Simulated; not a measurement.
## Preparing CsCaF3 (Pm-3m) as a host crystal

Aim: the runs on the perfect crystal CsCaF3 (Pm-3m) that a defect calculation needs first.

Program: an electronic-structure code. Level of theory: plane-wave PAW DFT, PBEsol; relaxation of the defect-free supercell from random displacements, a test of the host's stability. Results are calculated unless marked as measured.

## (1) Set-up

The cell holds 60 atoms: 12 Cs, 12 Ca and 36 F. Cell: a = 10.048 Å, b = 12.710 Å, c = 8.987 Å, α = 90.0°, β = 90.0°, γ = 108.4°.

## (2) Defect free supercell relaxed from displaced atoms

The input displaces the atoms at random before the relaxation, so that it can leave a symmetric saddle if there is one.

pristine.rattled/input.yaml reads:

```yaml
crystal:
  lattice:
    - [8.9874652197, 4.4937326098, 0.0]
    - [-8.9874652197, 8.9874652197, 0.0]
    - [0.0, 0.0, 8.9874652197]
  atoms:
    - { symbol: Cs, position: [0.0, 0.0, 0.0] }
    - { symbol: Cs, position: [0.3333333333, 0.3333333334, 0.0] }
    - { symbol: Cs, position: [0.6666666667, 0.1666666666, 0.0] }
    - { symbol: Ca, position: [0.0, 0.25, 0.25] }
    - { symbol: Ca, position: [0.3333333333, 0.0833333334, 0.25] }
    - { symbol: Ca, position: [0.6666666667, 0.4166666666, 0.25] }
    - { symbol: F, position: [0.1666666667, 0.1666666666, 0.25] }
    - { symbol: F, position: [0.5, 0.0, 0.25] }
    - { symbol: F, position: [0.8333333333, 0.3333333334, 0.25] }
    - { symbol: F, position: [0.1666666667, 0.4166666666, 0.25] }
    - { symbol: F, position: [0.5, 0.25, 0.25] }
    - { symbol: F, position: [0.8333333333, 0.0833333334, 0.25] }
    - { symbol: F, position: [0.0, 0.25, 0.0] }
    - { symbol: F, position: [0.3333333333, 0.0833333334, 0.0] }
    - { symbol: F, position: [0.6666666667, 0.4166666666, 0.0] }
    - { symbol: Cs, position: [0.0, 0.0, 0.5] }
    - { symbol: Cs, position: [0.3333333333, 0.3333333334, 0.5] }
    - { symbol: Cs, position: [0.6666666667, 0.1666666666, 0.5] }
    - { symbol: Ca, position: [0.0, 0.25, 0.75] }
    - { symbol: Ca, position: [0.3333333333, 0.0833333334, 0.75] }
    - { symbol: Ca, position: [0.6666666667, 0.4166666666, 0.75] }
    - { symbol: F, position: [0.1666666667, 0.1666666666, 0.75] }
    - { symbol: F, position: [0.5, 0.0, 0.75] }
    - { symbol: F, position: [0.8333333333, 0.3333333334, 0.75] }
    - { symbol: F, position: [0.1666666667, 0.4166666666, 0.75] }
    - { symbol: F, position: [0.5, 0.25, 0.75] }
    - { symbol: F, position: [0.8333333333, 0.0833333334, 0.75] }
    - { symbol: F, position: [0.0, 0.25, 0.5] }
    - { symbol: F, position: [0.3333333333, 0.0833333334, 0.5] }
    - { symbol: F, position: [0.6666666667, 0.4166666666, 0.5] }
    - { symbol: Cs, position: [0.0, 0.5, 0.0] }
    - { symbol: Cs, position: [0.3333333333, 0.8333333333, 0.0] }
    - { symbol: Cs, position: [0.6666666667, 0.6666666666, 0.0] }
    - { symbol: Ca, position: [0.0, 0.75, 0.25] }
    - { symbol: Ca, position: [0.3333333333, 0.5833333334, 0.25] }
    - { symbol: Ca, position: [0.6666666667, 0.9166666666, 0.25] }
    - { symbol: F, position: [0.1666666667, 0.6666666666, 0.25] }
    - { symbol: F, position: [0.5, 0.5, 0.25] }
    - { symbol: F, position: [0.8333333333, 0.8333333333, 0.25] }
    - { symbol: F, position: [0.1666666667, 0.9166666666, 0.25] }
    - { symbol: F, position: [0.5, 0.75, 0.25] }
    - { symbol: F, position: [0.8333333333, 0.5833333334, 0.25] }
    - { symbol: F, position: [0.0, 0.75, 0.0] }
    - { symbol: F, position: [0.3333333333, 0.5833333334, 0.0] }
    - { symbol: F, position: [0.6666666667, 0.9166666666, 0.0] }
    - { symbol: Cs, position: [0.0, 0.5, 0.5] }
    - { symbol: Cs, position: [0.3333333333, 0.8333333333, 0.5] }
    - { symbol: Cs, position: [0.6666666667, 0.6666666666, 0.5] }
    - { symbol: Ca, position: [0.0, 0.75, 0.75] }
    - { symbol: Ca, position: [0.3333333333, 0.5833333334, 0.75] }
    - { symbol: Ca, position: [0.6666666667, 0.9166666666, 0.75] }
    - { symbol: F, position: [0.1666666667, 0.6666666666, 0.75] }
    - { symbol: F, position: [0.5, 0.5, 0.75] }
    - { symbol: F, position: [0.8333333333, 0.8333333333, 0.75] }
    - { symbol: F, position: [0.1666666667, 0.9166666666, 0.75] }
    - { symbol: F, position: [0.5, 0.75, 0.75] }
    - { symbol: F, position: [0.8333333333, 0.5833333334, 0.75] }
    - { symbol: F, position: [0.0, 0.75, 0.5] }
    - { symbol: F, position: [0.3333333333, 0.5833333334, 0.5] }
    - { symbol: F, position: [0.6666666667, 0.9166666666, 0.5] }
basis:
  ecutwfc: 420
  xc_grid: 2
hamiltonian:
  xc: pbesol
kpoints:
  mp_grid: { grid: [1, 1, 1], shift: [0.25, 0.25, 0.25] }
scf:
  occupations: { method: fermi_dirac, width: 0.01 }
  max_iter: 80
output:
  forces: true
relax:
  f_tol: 0.01
  max_steps: 120
  random_displacement: { amplitude: 0.08, seed: 3182 }
checkpoint:
  write: "../pristine.rattled.run"
  compress: false
  write_wavefunctions: false
  write_every: 100000
```

The run is started by

```bash
dft run input.yaml --threads 4 --pin off --max-ram 7536MiB --backend cpu --events-out ev --progress --plain --runs-dir out
```

Numbers of over 12 decimals in the logs are rounded to 6 here.

Log:

```text
[... repeated set-up lines and file paths are left out, and long positions are rounded to six places ...]
Engine: dft, aarch64-unknown-linux-gnu
Pseudopotentials: kind: paw
Pseudopotential: Cs, paw, valence charge 9, recommended cutoff 420 eV (normal), Cs.paw
Pseudopotential: Ca, paw, valence charge 10, recommended cutoff 420 eV (normal), Ca.paw
Pseudopotential: F, paw, valence charge 7, recommended cutoff 420 eV (normal), F.paw
Functional definition: PBEsol
  exchange = pbesol_x
  correlation = pbesol_c
Crystal: 60 atoms, lattice volume = 1088.937 Å³
Basis set: ecut = 420 eV, 21293 PW (Γ), exchange–correlation on 144×180×128 points (8 copies of the dense FFT grid, shifted against one another)
Bands: 300, of which v1, the nominal top of the filled ones, is band 240 counted from 1 (239 counted from 0)
Symmetry: 1 space group operations
k-points: 1
Non-local potential: Cs, projectors of the file, l = 0: 3, l = 1: 2, l = 2: 2, l = 3: 2
Non-local potential: Ca, projectors of the file, l = 0: 3, l = 1: 2, l = 2: 2
Non-local potential: F, projectors of the file, l = 0: 2, l = 1: 2, l = 2: 1
PAW form: soft (Blöchl's): semilocal exchange-correlation on the pseudo side does not see the compensation charge
PAW frozen core: Cs, regenerated for the run's functional, and the local potential with it (the file was generated under x = pbe(κ = 0.804, μ = 0.219515), c = pbe(β = 0.066725))
PAW frozen core: Ca, regenerated for the run's functional, and the local potential with it (the file was generated under x = pbe(κ = 0.804, μ = 0.219515), c = pbe(β = 0.066725))
PAW frozen core: F, regenerated for the run's functional, and the local potential with it (the file was generated under x = pbe(κ = 0.804, μ = 0.219515), c = pbe(β = 0.066725))
PAW one-centre angular grid: Cs, 194 points (default); XC on 64 Gauss nodes
PAW one-centre angular grid: Ca, 110 points (default); XC on 64 Gauss nodes
PAW one-centre angular grid: F, 110 points (default); XC on 64 Gauss nodes
Initial density: superposition of atomic densities (neutral atoms: chi_scale 0, normalization atom), corrected by the library's trained network
Initial wavefunctions: pseudopotential atomic-orbital guess
Functional: x = pbesol(κ = 0.804, μ = 0.123457), c = pbesol(β = 0.046)
SCF iter   1: F=—  HF=-117477.855448 eV  |F-HF|=—  |Δ(HF+E_count)|=         —  Δρ=1.20e-2  dr2=1.02e0  ethr=1.77e-3  ⟨swp⟩=9.0  Hψ=1473  notcnv=0  defer=25
preconditioner: auto → Resta (q_TF=auto, 2.380 Å⁻¹)  ε∞=3.1  [insulator: Δε(μ)=7.300 eV  Ē_g=16.528 eV  σ=0.010 eV  W_gap=1.00  n_scr=252 (ndim 8)  ℏωp=24.0 eV  f_vac=0.026  D(μ)=0.00/eV (n_scr^D=0)  ε∞_Penn≈3.1]
SCF iter   2: F=—  HF=-117477.587865 eV  |F-HF|=—  |Δ(HF+E_count)|=   2.68e-1  Δρ=3.02e-3  dr2=4.39e-2  ethr=2.12e-4  ⟨swp⟩=2.0  Hψ=577  notcnv=0  defer=56
SCF iter   3: F=—  HF=-117477.578463 eV  |F-HF|=—  |Δ(HF+E_count)|=   9.40e-3  Δρ=8.21e-4  dr2=5.67e-3  ethr=9.14e-6  ⟨swp⟩=3.0  Hψ=460  notcnv=0  defer=56
SCF iter   4: F=—  HF=-117477.579668 eV  |F-HF|=—  |Δ(HF+E_count)|=   1.21e-3  Δρ=1.76e-4  dr2=2.26e-4  ethr=1.18e-6  ⟨swp⟩=2.0  Hψ=488  notcnv=0  defer=56
SCF iter   5: F=—  HF=-117477.581560 eV  |F-HF|=—  |Δ(HF+E_count)|=   1.89e-3  Δρ=1.11e-4  dr2=8.05e-5  ethr=4.71e-8  ⟨swp⟩=2.0  Hψ=528  notcnv=0  defer=56
SCF iter   6: F=-117477.581551 eV  HF=-117477.581547 eV  |F-HF|=3.95e-6  |Δ(HF+E_count)|=   1.30e-5  Δρ=2.02e-5  dr2=2.16e-6  ethr=5.21e-10  ⟨swp⟩=3.0  Hψ=1025  notcnv=0
SCF 1 converged in 6 iterations: F = -117477.581551 eV  dr2 = 2.16e-6
  greatest PAW one-centre occupation: 0.996 electrons in one spin orbital (limit 2), on the Ca atom at site 34 (counted from 0), in its partial waves of l = 0
relax step   1: F+E_penalty+E_count = -117477.58155054 eV  Δ(F+E_penalty+E_count) = +0.000e0 eV  max|allowed force component| = 1.374e0 eV/Å  Δτ_max = 0.0000 Å  (6 SCF iters, dr2 threshold 2.50e-6 eV, accepted)
[... the SCF cycles and remarks between the steps are left out from here to the last step ...]
relax step   2: F+E_penalty+E_count = -117478.30927237 eV  Δ(F+E_penalty+E_count) = -7.277e-1 eV  max|allowed force component| = 4.747e-1 eV/Å  Δτ_max = 0.1950 Å  (6 SCF iters, dr2 threshold 1.00e-4 eV, accepted)
relax step   3: F+E_penalty+E_count = -117478.53480849 eV  Δ(F+E_penalty+E_count) = -2.255e-1 eV  max|allowed force component| = 1.158e-2 eV/Å  Δτ_max = 0.1121 Å  (6 SCF iters, dr2 threshold 1.41e-5 eV, accepted)
relax step   4: F+E_penalty+E_count = -117478.53481011 eV  Δ(F+E_penalty+E_count) = -1.617e-6 eV  max|allowed force component| = 1.115e-2 eV/Å  Δτ_max = 0.0000 Å  (4 SCF iters, accepted)
SCF iter   1: F=—  HF=-117478.538117 eV  |F-HF|=—  |Δ(HF+E_count)|=         —  Δρ=9.25e-4  dr2=4.46e-3  ethr=1.31e-5  ⟨swp⟩=3.0  Hψ=506  notcnv=0  defer=55
SCF iter   2: F=—  HF=-117478.536727 eV  |F-HF|=—  |Δ(HF+E_count)|=   1.39e-3  Δρ=4.17e-4  dr2=8.59e-4  ethr=9.29e-7  ⟨swp⟩=2.0  Hψ=546  notcnv=0  defer=55
SCF iter   3: F=—  HF=-117478.536511 eV  |F-HF|=—  |Δ(HF+E_count)|=   2.15e-4  Δρ=5.77e-5  dr2=1.15e-5  ethr=1.79e-7  ⟨swp⟩=2.0  Hψ=470  notcnv=0  defer=55
SCF iter   4: F=—  HF=-117478.535710 eV  |F-HF|=—  |Δ(HF+E_count)|=   8.01e-4  Δρ=3.03e-5  dr2=5.87e-6  ethr=2.40e-9  ⟨swp⟩=2.0  Hψ=485  notcnv=0  defer=55
SCF iter   5: F=—  HF=-117478.535709 eV  |F-HF|=—  |Δ(HF+E_count)|=   1.07e-6  Δρ=6.70e-6  dr2=3.56e-7  ethr=1.22e-9  ⟨swp⟩=2.0  Hψ=472  notcnv=0  defer=55
SCF iter   6: F=-117478.535710 eV  HF=-117478.535710 eV  |F-HF|=1.47e-8  |Δ(HF+E_count)|=   2.15e-7  Δρ=1.61e-6  dr2=2.44e-8  ethr=2.08e-11  ⟨swp⟩=4.0  Hψ=789  notcnv=0
SCF 5 converged in 6 iterations: F = -117478.535710 eV  dr2 = 2.44e-8
relax step   5: F+E_penalty+E_count = -117478.53570964 eV  Δ(F+E_penalty+E_count) = -8.995e-4 eV  max|allowed force component| = 1.090e-3 eV/Å  Δτ_max = 0.0115 Å  (6 SCF iters, accepted)
SCF converged after 6 iterations
Free energy (F): -117478.535710 eV
Harris-Foulkes:  -117478.535710 eV  (|F-HF|=1.47e-8)
Internal energy: -117478.535710 eV  (E = F + TS)
E sigma→0 (E₀):  -117478.535710 eV
Fermi energy:    6.570928 eV
--- Per-component energies (eV) ---
  E_band       = -2958.939040
  E_kinetic    = 12506.475441
  E_local      = -34275.395332  (includes V_loc(G=0)·N_el)
  E_nonlocal   = 3803.365567
  E_hartree    = 12834.376937
  E_xc         = -6569.985050
  E_vxc        = -7256.891399  (∫ρ·V_xc dr)
  E_paw        = -76813.314894  (= ΣΔE_a)
  E_vpaw       = -3405.316041  (= ΣTr[D̂ρ^β])
  E_aug_tail   = 0.073197  (compensation charges beyond the density's cutoff)
  E_ewald      = -28968.814964
  E_core_change = 4.683387  (= ΣΔE_core)
  E_smearing   = -0.000000  (= −TS)
  E_closure    = -0.000000  (closes the sum)
  Σ components = -117478.535710   (vs F -117478.535710, Δ=0.00e0)
--- Forces (eV/Å), atoms counted from 1 ---
  atom   1  Cs     0.00067223     0.00016685     0.00006228
  atom   2  Cs    -0.00015746    -0.00005535    -0.00034442
  atom   3  Cs    -0.00002568     0.00019724     0.00048115
  atom   4  Ca     0.00036178     0.00027325    -0.00030497
  atom   5  Ca     0.00003108     0.00007951    -0.00015192
  atom   6  Ca    -0.00002586     0.00010519     0.00005676
  atom   7  F     -0.00003655    -0.00043637    -0.00059135
  atom   8  F      0.00003475     0.00064540    -0.00020614
  atom   9  F     -0.00009804     0.00002705     0.00047955
  atom  10  F      0.00024995     0.00002076     0.00031952
  atom  11  F     -0.00052069     0.00011180    -0.00015640
  atom  12  F     -0.00027821     0.00015007    -0.00088744
  atom  13  F     -0.00031572     0.00083180    -0.00014020
  atom  14  F      0.00006147    -0.00066746    -0.00010863
  atom  15  F      0.00052671     0.00016384     0.00001715
  atom  16  Cs     0.00016770     0.00021780     0.00000714
  atom  17  Cs     0.00037842    -0.00028963     0.00025801
  atom  18  Cs     0.00021076     0.00020461    -0.00047652
  atom  19  Ca    -0.00003173    -0.00031461    -0.00012434
  atom  20  Ca     0.00005303    -0.00022098    -0.00009602
  atom  21  Ca    -0.00012774    -0.00021454    -0.00006288
  atom  22  F      0.00001400    -0.00090079     0.00025296
  atom  23  F      0.00008955    -0.00015089     0.00027266
  atom  24  F      0.00005004    -0.00007364    -0.00055729
  atom  25  F      0.00048116    -0.00002164    -0.00068159
  atom  26  F     -0.00050950    -0.00007373     0.00040620
  atom  27  F     -0.00028781     0.00008585     0.00045250
  atom  28  F      0.00038721    -0.00073218    -0.00015998
  atom  29  F     -0.00025690     0.00053517     0.00005968
  atom  30  F     -0.00020671    -0.00028497    -0.00004761
  atom  31  Cs    -0.00032230     0.00001605    -0.00002191
  atom  32  Cs     0.00023478    -0.00026339     0.00014568
  atom  33  Cs    -0.00000648     0.00035422     0.00014850
  atom  34  Ca    -0.00009476    -0.00000970     0.00035065
  atom  35  Ca     0.00012703     0.00008150     0.00023614
  atom  36  Ca    -0.00018233     0.00021045    -0.00007983
  atom  37  F      0.00016738    -0.00002473     0.00020477
  atom  38  F     -0.00009332     0.00056641    -0.00026625
  atom  39  F      0.00010308    -0.00001793     0.00009016
  atom  40  F      0.00003915     0.00002414     0.00052621
  atom  41  F      0.00004406     0.00025703     0.00084741
  atom  42  F      0.00026748     0.00002430    -0.00016933
  atom  43  F     -0.00008309     0.00019028     0.00001880
  atom  44  F     -0.00006052     0.00048257     0.00009573
  atom  45  F      0.00014976    -0.00052796     0.00015821
  atom  46  Cs     0.00035651    -0.00006604     0.00008832
  atom  47  Cs    -0.00006335    -0.00006857     0.00033471
  atom  48  Cs    -0.00060406     0.00009436     0.00034602
  atom  49  Ca     0.00012170    -0.00019895    -0.00014478
  atom  50  Ca     0.00013978    -0.00004132     0.00012227
  atom  51  Ca    -0.00037698     0.00019394     0.00014849
  atom  52  F      0.00004508    -0.00038572    -0.00044887
  atom  53  F     -0.00006144    -0.00020404     0.00042721
  atom  54  F     -0.00007108     0.00010526    -0.00043488
  atom  55  F      0.00037402    -0.00014969    -0.00108864
  atom  56  F     -0.00033020    -0.00002284    -0.00002244
  atom  57  F      0.00001774    -0.00011047     0.00011635
  atom  58  F     -0.00051209    -0.00084113     0.00003586
  atom  59  F      0.00035438     0.00007850     0.00014930
  atom  60  F     -0.00050412     0.00090279     0.00011338
  max |Σ_I F_I| component: 6.70e-5 eV/Å
--- Relaxed structure (5 steps of the walk, 5 accepted, 0 SCFs on fresh bases) ---
  F+E_penalty+E_count = -117478.53570964 eV   max|allowed force component| = 1.090e-3 eV/Å
  atoms:
    - { symbol: Cs, position: [-0.000134, 0.000173, 8.727352874175066e-5] }
    - { symbol: Cs, position: [0.333234, 0.333490, 0.000107] }
    - { symbol: Cs, position: [0.666558, 0.166812, 5.960672642138464e-5] }
    - { symbol: Ca, position: [-0.000128, 0.250149, 0.250113] }
    - { symbol: Ca, position: [0.333227, 0.083489, 0.250097] }
    - { symbol: Ca, position: [0.666557, 0.416814, 0.250082] }
    - { symbol: F, position: [0.166601, 0.166869, 0.250202] }
    - { symbol: F, position: [0.499836, 9.145601683779869e-5, 0.250113] }
    - { symbol: F, position: [0.833221, 0.333487, 0.249965] }
    - { symbol: F, position: [0.166508, 0.416831, 0.250002] }
    - { symbol: F, position: [0.499950, 0.250122, 0.250157] }
    - { symbol: F, position: [0.833225, 0.083467, 0.250287] }
    - { symbol: F, position: [-0.000161, 0.249997, 0.000107] }
    - { symbol: F, position: [0.333319, 0.083605, 9.417171107964519e-5] }
    - { symbol: F, position: [0.666463, 0.416862, 7.892603072490196e-5] }
    - { symbol: Cs, position: [-0.000113, 0.000160, 0.500088] }
    - { symbol: Cs, position: [0.333223, 0.333517, 0.500071] }
    - { symbol: Cs, position: [0.666544, 0.166812, 0.500116] }
    - { symbol: Ca, position: [-9.328804105382393e-5, 0.250173, 0.750101] }
    - { symbol: Ca, position: [0.333246, 0.083515, 0.750090] }
    - { symbol: Ca, position: [0.666579, 0.416838, 0.750075] }
    - { symbol: F, position: [0.166661, 0.166929, 0.750025] }
    - { symbol: F, position: [0.499905, 0.000159, 0.750046] }
    - { symbol: F, position: [0.833232, 0.333495, 0.750226] }
    - { symbol: F, position: [0.166512, 0.416863, 0.750194] }
    - { symbol: F, position: [0.499965, 0.250151, 0.749996] }
    - { symbol: F, position: [0.833270, 0.083474, 0.749924] }
    - { symbol: F, position: [-8.379612931841418e-5, 0.250299, 0.500108] }
    - { symbol: F, position: [0.333172, 0.083396, 0.500093] }
    - { symbol: F, position: [0.666658, 0.416822, 0.500079] }
    - { symbol: Cs, position: [-9.487327207191587e-5, 0.500151, 8.244902706381648e-5] }
    - { symbol: Cs, position: [0.333230, 0.833514, 6.34877994869127e-5] }
    - { symbol: Cs, position: [0.666543, 0.666804, 5.8266274273285216e-5] }
    - { symbol: Ca, position: [-0.000104, 0.750164, 0.250060] }
    - { symbol: Ca, position: [0.333204, 0.583479, 0.250051] }
    - { symbol: Ca, position: [0.666546, 0.916800, 0.250077] }
    - { symbol: F, position: [0.166559, 0.666833, 0.250036] }
    - { symbol: F, position: [0.499825, 0.500089, 0.250161] }
    - { symbol: F, position: [0.833221, 0.833484, 0.250051] }
    - { symbol: F, position: [0.166535, 0.916841, 0.249943] }
    - { symbol: F, position: [0.499895, 0.750125, 0.249929] }
    - { symbol: F, position: [0.833198, 0.583502, 0.250138] }
    - { symbol: F, position: [-0.000155, 0.750098, 8.067803246119941e-5] }
    - { symbol: F, position: [0.333227, 0.583439, 6.189433308076494e-5] }
    - { symbol: F, position: [0.666632, 0.916930, 6.831994520767555e-5] }
    - { symbol: Cs, position: [-0.000113, 0.500183, 0.500078] }
    - { symbol: Cs, position: [0.333232, 0.833491, 0.500053] }
    - { symbol: Cs, position: [0.666582, 0.666801, 0.500049] }
    - { symbol: Ca, position: [-8.23879370572822e-5, 0.750182, 0.750098] }
    - { symbol: Ca, position: [0.333228, 0.583500, 0.750071] }
    - { symbol: Ca, position: [0.666568, 0.916810, 0.750063] }
    - { symbol: F, position: [0.166621, 0.666891, 0.750125] }
    - { symbol: F, position: [0.499896, 0.500159, 0.749969] }
    - { symbol: F, position: [0.833226, 0.833478, 0.750127] }
    - { symbol: F, position: [0.166530, 0.916878, 0.750273] }
    - { symbol: F, position: [0.499926, 0.750143, 0.750132] }
    - { symbol: F, position: [0.833258, 0.583504, 0.750023] }
    - { symbol: F, position: [3.2379714745567334e-5, 0.750255, 0.500080] }
    - { symbol: F, position: [0.333167, 0.583508, 0.500060] }
    - { symbol: F, position: [0.666486, 0.916671, 0.500070] }
```

Wall time 2.4 min (4 threads of Arm Neoverse N1, shared host); peak memory 1.9 GiB.

Relaxation path:

| step | energy less that of the first step (eV) | largest force component (eV/Å) |
| --- | --- | --- |
| 1 | 0.0000 | 1.3736 |
| 2 | -0.7277 | 0.4747 |
| 3 | -0.9533 | 0.0116 |
| 4 | -0.9533 | 0.0112 |
| 5 | -0.9542 | 0.0011 |

The relaxation ends 16 meV an atom lower than the displaced start, with a largest force component of 0.0011 eV/Å.

## (3) What came out

| Quantity | Value |
| --- | --- |
| symmetric supercell less the displaced and relaxed one | 0.000 eV |

The energy fell by 0.954 eV from the randomly displaced start; the atoms end within 0.005 Å of the sites as typed, once the mean shift is taken out. The displaced cell ends within 0.01 eV of the symmetric one, so no lower structure shows in this supercell. All at zero temperature.

[Logs are printed without paths, hosts, clocks, repeated set-up lines and the standing remarks that a program may print on its own settings, such as how far it seeks lower states.]

[Hosts, paths, dates, database ids (printed as entryN), source tags and the programs' standing remarks are cut or masked in the printed files.]

[Runs of the host that timed out are not shown.]

[For some hosts the program warned that the k-mesh of the response run may be too coarse for force constants and the static dielectric constant; such warnings are not always shown.]
